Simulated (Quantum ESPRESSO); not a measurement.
# Angle-resolved view of monolayer H-MoS2, strain +3 %, part 5 of 5

Aim: the bands that angle-resolved photoemission would see on monolayer H-MoS2, strain +3 %, and the vacuum level.

Quantum ESPRESSO 7.5; DFT, PBEsol, plane waves, ultrasoft GBRV pseudopotentials, scalar-relativistic.

So far, gap on the k-mesh (eV): step 3 (relaxation) 0.944; step 4 (self-consistent run) 0.944.

The database entry behind the starting cell differs from later determinations by our own check (about 0.3 % long), so it need not match the best structure at ambient conditions.

### 6. Bands by layer (continued)

A(k,E), middle over k along the path and E. Zero: valence-band maximum.

Ten even steps from '0' (0.00 eV⁻¹) to '9' (1.38 eV⁻¹), each cell a mean:
```
000000110000000000121122231000
873100001100100011012100001588
016432111477677522210111146410
000597788532222578876677751000
014423320000000000135678766410
551000000000000000000000000255
000000000000000000000000000000
000000000122222100000000000000
663000012100000122000000013566
003554430000000001333443443100
000111000000000000112211100000
111000000012421000122111111111
000001233221012244200000000000
000110014657775632110000000100
012111111354345411011111111110
332233334200000133322211112223
100001110000000000111222221001
011111221000000001100000010010
111221112332223332232100011211
000000000001221000000111100000
000000000000000000000000000000
000000000000000000000000000000
```
Columns: k along the path (Å⁻¹) from 0 to 3.04; rows upwards: E (eV) from -7.23 to 3.71.

Peaks of A(k,E) at the labelled points: for each region the eleven nearest the zero at most, each over 6 % of that point's highest, and the highest may be left out; weight and spread sum the levels within three half widths or 0.3 eV, so near peaks share levels. Peaks of the spectral function, the first 40 of 75 rows:

```
point  weight on  E (eV)  A (1/eV)  weight near the peak  rms spread of levels (eV)
    K      total   -5.59     3.989                     1                          0
    K      total   -4.79     4.137                     1                          0
    K      total   -4.33     4.245                     1                          0
    K      total   -3.89     4.176                     1                          0
    K      total   -3.05     4.054                     1                          0
    K      total   -2.21     4.046                     1                          0
    K      total   -0.45     3.974                     1                          0
    K      total    0.95     3.996                     1                          0
    K      total    2.93     4.909                     2                      0.074
    K      total    3.07     4.952                     2                      0.074
    K        top   -5.59     0.935                 0.233                          0
    K        top   -4.79     1.253                 0.305                          0
    K        top   -4.33     1.138                 0.267                          0
    K        top   -3.89     1.142                 0.273                          0
    K        top   -3.05     1.517                 0.377                          0
    K        top   -2.21     1.191                 0.294                          0
    K        top   -0.45      0.41                 0.102                          0
    K        top    0.95     0.192                 0.047                          0
    K        top    2.93     1.266                 0.407                      0.067
    K     middle   -5.59     0.448                 0.112                          0
    K     middle   -4.79     0.275                 0.061                          0
    K     middle   -4.33     0.658                 0.154                          0
    K     middle   -3.89     1.144                 0.282                          0
    K     middle   -2.21     0.493                 0.121                          0
    K     middle   -0.45     2.367                 0.598                          0
    K     middle    0.95     2.016                 0.506                          0
    K     middle    3.07     2.337                 0.741                      0.066
    Γ      total   -5.81      3.98                     1                          0
    Γ      total   -3.21     7.999                     2                          0
    Γ      total   -2.07     8.215                     2                          0
    Γ      total   -1.75     4.473                     1                          0
    Γ      total    0.01     3.968                     1                          0
    Γ      total    2.27     8.276                     2                          0
    Γ      total    2.65     8.265                     2                          0
    Γ        top   -5.81     0.904                 0.227                          0
    Γ        top   -3.21         1                 0.248                          0
    Γ        top   -2.07     1.596                 0.383                          0
    Γ        top   -1.75     1.297                 0.302                          0
    Γ        top    0.01     0.871                 0.219                          0
    Γ        top    2.27     2.249                  0.54                          0
```

States with weight above 0.08 nearest the zero at K of the zone, within the window kept, -5.9 to 3.8 eV (levels that the program groups as degenerate share a row):

| E (eV) | weight, total | weight, top | weight, middle |
| --- | --- | --- | --- |
| -5.60 | 1.00 | 0.23 | 0.11 |
| -4.78 | 1.00 | 0.30 | 0.06 |
| -4.32 | 1.00 | 0.27 | 0.15 |
| -3.90 | 1.00 | 0.27 | 0.28 |
| -3.04 | 1.00 | 0.38 | 0.02 |
| -2.21 | 1.00 | 0.29 | 0.12 |
| -0.44 | 1.00 | 0.10 | 0.60 |
| 0.94 | 1.00 | 0.05 | 0.51 |
| 2.93 | 1.00 | 0.29 | 0.20 |
| 3.08 | 1.00 | 0.12 | 0.54 |

States with weight above 0.08 nearest the zero at Γ of the zone, within the window kept, -5.9 to 3.8 eV (levels that the program groups as degenerate share a row):

```
E (eV)  weight, total  weight, top  weight, middle
 -5.81           1.00         0.23            0.35
 -3.21           2.00         0.25            0.88
 -2.08           2.00         0.38            0.33
 -1.75           1.00         0.30            0.05
  0.00           1.00         0.22            0.19
  2.26           2.00         0.54            0.28
  2.64           2.00         0.64            0.48
```

States with weight above 0.08 nearest the zero at M of the zone, within the window kept, -5.9 to 3.8 eV (levels that the program groups as degenerate share a row):

```csv
E (eV),"weight, total","weight, top","weight, middle"
-5.95,1.00,0.27,0.16
-4.87,1.00,0.33,0.06
-4.32,1.00,0.25,0.29
-3.61,1.00,0.21,0.14
-1.90,1.00,0.32,0.09
-1.57,1.00,0.30,0.10
-0.92,1.00,0.17,0.34
1.62,1.00,0.06,0.70
2.14,1.00,0.07,0.56
3.47,1.00,0.20,0.18
```

### 7. Outcome

| Item | Value |
| --- | --- |
| ionisation potential | 5.75 eV |
| electron affinity (Kohn–Sham) | 4.80 eV |

What this shows: The valence top of monolayer H-MoS2, strain +3 % lies 5.75 eV below the vacuum and the lowest empty level 4.80 eV. The gap on the path is indirect, from Γ to K. The strain counts from the parent's lattice, not from this functional's own. The affinity uses the Kohn–Sham gap, which is too small, so the true affinity is lower and the true ionisation potential usually higher.

Wall times in the study that this comes from, which may hold more runs than are used here (MoS2, cutoff 544.2 eV), on shared hosts:

| program | run | level | atoms | k-mesh | hardware | wall time |
| --- | --- | --- | --- | --- | --- | --- |
| Quantum ESPRESSO's pw.x | SCF | PBEsol | 6 | 12×12×4 | 4 MPI ranks of Arm Neoverse V1 | 33 s |
| Quantum ESPRESSO's projwfc.x | projections | PBEsol | 6 | 12×12×4 | 4 MPI ranks of Arm Neoverse V1 | 1.9 s |
| Quantum ESPRESSO's pw.x | relaxation of atoms | PBEsol+D3(BJ) | 3 | 6×6×1 | 4 MPI ranks of Arm Neoverse V1 | 36 s |
| Quantum ESPRESSO's pw.x | SCF | PBEsol | 3 | 12×12×1 | 4 MPI ranks of Arm Neoverse V1 | 18 s |
| Quantum ESPRESSO's pp.x and average.x | post-processing | PBEsol | 3 | 12×12×1 | 1 thread of Arm Neoverse V1 | 1.8 s |
| Quantum ESPRESSO's pw.x | bands at fixed density | PBEsol | 3 | – | 4 MPI ranks of Arm Neoverse V1 | 20 s |

Each time is that of one step. Some steps read the files of earlier runs, which need not all be listed here.

[Logs are printed without paths, hosts, clocks, repeated set-up lines and the standing remarks that a program may print on its own settings, such as how far it seeks lower states.]

[Hosts, paths, dates, database ids (printed as entryN), source tags and the programs' standing remarks are cut or masked in the printed files.]

[Maps of the electrostatic potential energy from the unnamed code leave out the sawtooth potential of an applied field or a dipole correction, so their vacuum need not be flat; work functions include it.]
